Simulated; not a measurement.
# Debye temperature of SrSnP from its elastic constants, and the heat capacity at 100 K

SrSnP is a superconducting metal. To separate the electronic from the lattice part of its heat capacity, or to estimate its electron–phonon coupling, one needs a Debye temperature. Six elastic constants are enough to give one. Two questions follow: is it the Debye temperature that calorimetry finds, and does it still describe the heat capacity at 100 K, where more than sound waves is excited? The first attempt below contains an error, which a count of modes exposes and which is then corrected.

## From stiffness to a cut-off

A polycrystal with randomly oriented grains is bounded by two limits: uniform strain (Voigt) and uniform stress (Reuss). Hill's mean of the two is an approximation, not a bound. The averaged solid is treated as isotropic, with one longitudinal and two transverse sound waves:

$$\rho v_l^2=K+\tfrac43G,\qquad \rho v_t^2=G .$$

At low frequency the density of modes goes as $\sum v^{-3}\omega^2$, which defines the mean velocity $v_m$. Debye's approximation extends this law up to a sharp cut-off $q_D$, with $k_B\Theta_D=\hbar v_m q_D$.

| quantity | symbol | value | unit | origin |
| --- | --- | --- | --- | --- |
| elastic constant C₁₁, ions relaxed, 0 K | $C_{11}$ | 74.61 | GPa | computed [1] |
| elastic constant C₁₂, ions relaxed, 0 K | $C_{12}$ | 50.57 | GPa | computed [1] |
| elastic constant C₁₃, ions relaxed, 0 K | $C_{13}$ | 11.53 | GPa | computed [1] |
| elastic constant C₃₃, ions relaxed, 0 K | $C_{33}$ | 116.6 | GPa | computed [1] |
| elastic constant C₄₄, ions relaxed, 0 K | $C_{44}$ | 19.03 | GPa | computed [1] |
| elastic constant C₆₆, ions relaxed, 0 K | $C_{66}$ | 47.03 | GPa | computed [1] |
| mean atomic mass | $\bar M$ | 79.101 | u | tabulated atomic mass (natural abundance) |
| volume an atom | $V_a$ | 27.649 | Å³ | computed [1] |
| temperature | $T$ | 100 | K | chosen condition |
| highest frequency of the computed spectrum | $\tilde\nu_{\max}$ | 351.3 | cm⁻¹ | computed [1] |
| geometric mean frequency of the computed spectrum | $\tilde\nu_{\log}$ | 119.0 | cm⁻¹ | computed [1] |

[1] Computed: unnamed code, DFT PBEsol, scalar-relativistic, plane waves, PAW.

Constants: $u$ = 1.6605×10⁻²⁷ kg; $\hbar$ = 1.0546×10⁻³⁴ J s; $k_B$ = 1.3806×10⁻²³ J/K; $R$ = 8.3145 J/(mol K); $hc/k_B$ = 1.4388 K per cm⁻¹; $h$ = 6.6261×10⁻³⁴ J s.

The elastic constants are static values, without zero-point motion. Starting structures of one or more of the runs came from the Materials Project.

The runs behind the computed values (settings):

| task | program | k mesh | q mesh or supercell | cutoff | occupations | volume an atom (Å³) | gap on the mesh (eV) |
| --- | --- | --- | --- | --- | --- | --- | --- |
| elastic | unnamed code | 14×14×8 | none | 420 eV | methfessel-paxton 0.25 eV | 27.649 | none |
| phonons by linear response | unnamed code | 9×9×4 | 3×3×2 | 420 eV | methfessel-paxton 0.2 eV | 27.645 | none |

## Moduli

Two auxiliary quantities come first:

$$M=C_{11}+C_{12}+2C_{33}-4C_{13}=74.61+50.57+2(116.6)-4(11.53)=312.3\ \text{GPa}$$

$$c^2=(C_{11}+C_{12})C_{33}-2C_{13}^2=(74.61+50.57)(116.6)-2(11.53)^2=14330\ \text{GPa}^2$$

The bulk moduli are

$$K_V=\frac{2(C_{11}+C_{12})+4C_{13}+C_{33}}{9}=\frac{2(74.61+50.57)+4(11.53)+116.6}{9}=45.90\ \text{GPa}$$

$$K_R=\frac{c^2}{M}=\frac{14330}{312.3}=45.89\ \text{GPa}$$

They agree because a uniform compression of this crystal happens to produce almost the same stress along $a$ and $c$. The shear moduli do not agree:

$$G_V=\frac{M+3C_{11}-3C_{12}+12C_{44}+6C_{66}}{30}$$

$$G_V=\frac{312.3+3(74.61)-3(50.57)+12(19.03)+6(47.03)}{30}=29.83\ \text{GPa}$$

$$G_R=15\left[\frac{18K_V}{c^2}+\frac{6}{C_{11}-C_{12}}+\frac{6}{C_{44}}+\frac{3}{C_{66}}\right]^{-1}$$

$$G_R=15\left[\frac{18(45.90)}{14330}+\frac{6}{74.61-50.57}+\frac{6}{19.03}+\frac{3}{47.03}\right]^{-1}=21.86\ \text{GPa}$$

Hill's means are

$$K=\frac{45.90+45.89}{2}=45.89\ \text{GPa},\qquad G=\frac{29.83+21.86}{2}=25.84\ \text{GPa}.$$

## Velocities

$$\rho=\frac{\bar M}{V_a}=\frac{79.101\times1.6605\times10^{-27}\ \text{kg}}{27.649\times10^{-30}\ \text{m}^3}=4751\ \text{kg/m}^3$$

$$v_l=\sqrt{\frac{(45.89+\tfrac43\times25.84)\times10^9\ \text{Pa}}{4751\ \text{kg/m}^3}}=4112\ \text{m/s}$$

$$v_t=\sqrt{\frac{25.84\times10^9\ \text{Pa}}{4751\ \text{kg/m}^3}}=2332\ \text{m/s}$$

$$v_m=\left[\tfrac13\left(v_l^{-3}+2v_t^{-3}\right)\right]^{-1/3}=\left[\tfrac13\left(\frac{1}{4112^3}+\frac{2}{2332^3}\right)\right]^{-1/3}=2593\ \text{m/s}$$

The transverse waves supply about nine tenths of the sum, so $\Theta_D$ follows $\sqrt G$ closely and hardly depends on $K$.

## The cut-off, first attempt

The repeating unit of the crystal is the cell, which holds six atoms. Its volume $6V_a$ is therefore taken to fix the cut-off:

$$\Theta_D=\frac{\hbar v_m}{k_B}\left(\frac{6\pi^2}{6V_a}\right)^{1/3}=\frac{1.0546\times10^{-34}}{1.3806\times10^{-23}}\times2593\times\left(\frac{6\pi^2}{6\times27.649\times10^{-30}}\right)^{1/3}=140.5\ \text{K}$$

Before this value is used, the modes below the cut-off should be counted. Each branch holds $V_aq_D^3/6\pi^2$ modes per atom, which is here one sixth. Three branches make half a mode per atom, so the heat capacity of a mole of atoms would level off at $R/2$ instead of $3R$.

The fault is the volume. A cut-off set by the cell counts only the three acoustic branches and leaves out the fifteen optical ones. The Debye model of the heat capacity spreads all $3N$ modes over the extended sound spectrum, which requires $q_D^3=6\pi^2/V_a$, with the volume per atom:

$$\Theta_D=\frac{1.0546\times10^{-34}}{1.3806\times10^{-23}}\times2593\times\left(\frac{6\pi^2}{27.649\times10^{-30}}\right)^{1/3}=255.3\ \text{K}$$

The count is now three modes per atom, and the limit is $3R$.

## Heat capacity at 100 K

The upper limit of the Debye integral is $x_D=\Theta_D/T=255.3/100=2.553$. The integrand $t^4e^t/(e^t-1)^2$ is tabulated at nine even points.

Integrand t⁴eᵗ/(eᵗ − 1)² at 9 even points from 0 to the upper limit (arithmetic):

| t | integrand | Simpson weight |
| --- | --- | --- |
| 0 | 0 | 1 |
| 0.3191 | 0.1010 | 4 |
| 0.6382 | 0.3938 | 2 |
| 0.9574 | 0.8497 | 4 |
| 1.276 | 1.425 | 2 |
| 1.596 | 2.068 | 4 |
| 1.915 | 2.725 | 2 |
| 2.234 | 3.346 | 4 |
| 2.553 | 3.889 | 1 |

Simpson's rule with eight intervals gives

$$I=\frac{2.553}{24}\left[0+4(0.1010+0.8497+2.068+3.346)+2(0.3938+1.425+2.725)+3.889\right]=4.089$$

$$C_D=\frac{9RI}{x_D^3}=\frac{9\times8.3145\times4.089}{2.553^3}=18.39\ \text{J/(mol K)}$$

for a mole of atoms. To compare the model spectrum with the computed one, the cut-off is also written as a wavenumber:

$$\tilde\nu_D=\frac{255.3\ \text{K}}{1.4388\ \text{K per cm}^{-1}}=177.4\ \text{cm}^{-1}$$

The geometric mean of a Debye spectrum is $e^{-1/3}$ times its cut-off, here roughly 130 cm⁻¹.

| quantity | estimate | reference | unit | estimate less reference |
| --- | --- | --- | --- | --- |
| Debye temperature, against measurement (from low-temperature T^3 heat capacity coefficient, n=3) | 255.3 | 246 (a) | K | +9.3 (+3.8 %) |
| heat capacity at 100 K, against the sum over the computed phonon spectrum | 18.39 | 17.73 (b) | J/(mol K) | +0.66 (+3.7 %) |
| elastic Debye temperature, beside the one that reproduces the spectrum's mean square frequency (the high-temperature limit, a different moment) | 255.3 | 307.0 (b) | K | −51.7 (−16.8 %) |

(a) Measured: "Novel Superconducting SrSnP with Strong Sn-P Antibonding Interaction: Is the Sn Atom Single or Mixed Valent?" (2018, arXiv:1808.03828); relaxation calorimetry; single crystals grown from Sn flux; derived from the low-temperature T^3 heat capacity coefficient with n=3; stated uncertainty 0.41 %.

(b) Full calculation, as in [1].

## The Debye temperature against calorimetry

The measured value comes from the $T^3$ coefficient with three atoms per formula unit, so it follows the same per-atom convention as the corrected estimate. The estimate is 3.8 % too high, well outside the stated uncertainty.

Hill's averaging accounts for most of this. The Voigt and Reuss shear moduli lie about 15 % to either side of the mean, or some 8 % in $\Theta_D$. The true average of $v^{-3}$ favours the soft directions, and this crystal has them: the in-plane shear modulus $(C_{11}-C_{12})/2$ is only about a quarter of $C_{66}$. Solving for the three sound velocities in each direction with the same six constants, and averaging $v^{-3}$ over all directions, lowers $\Theta_D$ by roughly 3 %.

The elastic constants themselves are the other main doubt. An error of 5 to 10 % in the shear modulus, not unusual for PBEsol, moves $\Theta_D$ by 3 to 5 % in either direction. The close agreement that remains after the directional average may therefore be partly fortunate.

## The heat capacity against the phonon sum

This reference is computed with the same functional, so it tests the shape of the Debye spectrum rather than agreement with experiment. The Debye value is 3.7 % too high, and two opposite errors lie behind that modest figure.

The computed spectrum reaches 351.3 cm⁻¹, about twice the Debye cut-off. Its stiff optical modes, which the light phosphorus atoms probably dominate, are only partly excited at 100 K, and this lowers the true sum. Yet its geometric mean, 119.0 cm⁻¹, lies below the Debye model's, so it also has more weight at soft modes, which raises the sum. The first effect wins, but not by much.

A better $\Theta_D$ would not improve the result. Differentiating $C_D$ gives

$$\frac{d\ln C_D}{d\ln\Theta_D}=\frac{x_D^5e^{x_D}}{(e^{x_D}-1)^2I}-3\approx-0.6 ,$$

so the lower, measured Debye temperature would raise $C_D$ by about 2 % and widen the gap.

Nor does one $\Theta_D$ serve all temperatures. The elastic value belongs to the limit $T\to0$. At high temperature each mode contributes $k_B[1-(\hbar\omega/k_BT)^2/12+\dots]$, so the mean square frequency governs the approach to $3R$, and that calls for 307.0 K.

## A rule of thumb

The averaging doubt in an elastic Debye temperature is about a quarter of the relative gap between the Voigt and Reuss shear moduli, here 8 % either way. This is a guide rather than a strict bound, and it excludes errors in the elastic constants. With such a $\Theta_D$, the Debye heat capacity near $0.4\,\Theta_D$ can be good to about 5 %, as it is here. Where light atoms put many modes far above the cut-off, or soft optical modes lie low, that accuracy should not be assumed.

Wall times in the study that this comes from, which may hold more runs than are used here (PBEsol, SrSnP, 6 atoms, cutoff 420 eV), on shared hosts:

| run | k-mesh | q-mesh | dense mesh | hardware | wall time |
| --- | --- | --- | --- | --- | --- |
| cell relaxation | 14×14×8 | – | – | 4 threads of Arm Neoverse V2 | 1.7 min |
| elastic constants | 14×14×8 | – | – | 4 threads of Arm Neoverse V2 | 18 min |
| cell relaxation | 6×6×4 | – | – | 1 × NVIDIA GB200 with 16 threads of Arm Neoverse V2 | 6 s |
| cell relaxation | 6×6×3 | – | – | 1 × NVIDIA GB200 with 16 threads of Arm Neoverse V2 | 3.3 s |
| DFPT phonons and electron-phonon coupling | 9×9×4 | 3×3×2 | 12×12×8 | 1 × NVIDIA GB200 with 16 threads of Arm Neoverse V2 | 67 s |
